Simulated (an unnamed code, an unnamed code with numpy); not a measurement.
# ZnCdSe2: gap against pressure, fitted and tested on a withheld row

System: ZnCdSe2, 1 Zn, 1 Cd and 2 Se in the cell, space group P3m1. Cell as run: a = 4.124, b = 4.124, c = 6.831 Å, angles 90.0, 90.0, 120.0°, 4 atoms. From the study “ZnCdSe2: band edges against volume”.

Method: DFT PBEsol, scalar-relativistic, plane waves, PAW (unnamed code). Settings shared by all rows: cutoff 420 eV, 12×12×6 k-mesh. A parabola through the 4 points from -2.9 to 4.0 GPa with the conduction minimum at Γ gives a gap of 0.66 eV and a slope of 39 meV/GPa at zero pressure. Semilocal functionals usually give gaps that are too small, and light masses that are too light along with them. Spin–orbit coupling is left out, which can shift and split bands of the heavier elements.

The table, with one value held back:

| pressure (GPa) | gap (eV) |
| --- | --- |
| -2.87 | 0.5320 |
| -1.55 | 0.5931 |
| 1.83 | 0.7206 |
| 3.99 | 0.7864 |
| 7.48 | ? |
| 13.08 | 0.9786 |

What gap should the row at pressure = 7.48 GPa hold? Fit a suitable law to the other rows.

**Law.** While the same band edges bound the gap, it moves smoothly with the deformation; a parabola in x, the pressure holds the slope and its change. In symbols, E_g = c0 + c1 x + c2 x², with gap in eV.

**Fit.** Least squares on 5 rows gives c0 = 0.65231, c1 = 0.038226 and c2 = -0.0010168.

| pressure (GPa) | computed | fit | computed − fit |
| --- | --- | --- | --- |
| -2.87 | 0.5320 | 0.53423 | -0.00223 |
| -1.55 | 0.5931 | 0.59062 | 0.00248 |
| 1.83 | 0.7206 | 0.71886 | 0.00174 |
| 3.99 | 0.7864 | 0.78864 | -0.00224 |
| 13.08 | 0.9786 | 0.97835 | 0.00025 |

The slope at x = 0 is 0.0382 eV per GPa.

**Prediction.** At pressure = 7.48 GPa the law predicts 0.88135 eV. The computed value is 0.8748 eV, 0.00655 below the prediction (0.7 % of it). The row lies between fitted rows, so this is an interpolation. The miss is 3.3 times the rms residual of the fit, 0.00196.

Measured cost of this study's runs, whether or not they are used above (unnamed code, PBEsol, ZnCdSe2, 4 atoms, cutoff 420 eV), all on 4 threads of Arm Neoverse V2, shared host:

| run | k-mesh | dense mesh | runs | wall time |
| --- | --- | --- | --- | --- |
| SCF | 6×6×4 | – | 1 | 2 s |
| cell relaxation | 12×12×6 | – | 8 | 29 to 58 s each |
| SCF, dense-mesh levels and bands, from a saved state | 12×12×6 | 12×12×6 | 6 | 13 to 16 s each |
| SCF and states at listed k-points, from a saved state | 12×12×6 | – | 6 | 11 to 13 s each |

[Hosts, paths, dates, database ids (printed as entryN), source tags and the programs' standing remarks are cut or masked in the printed files.]
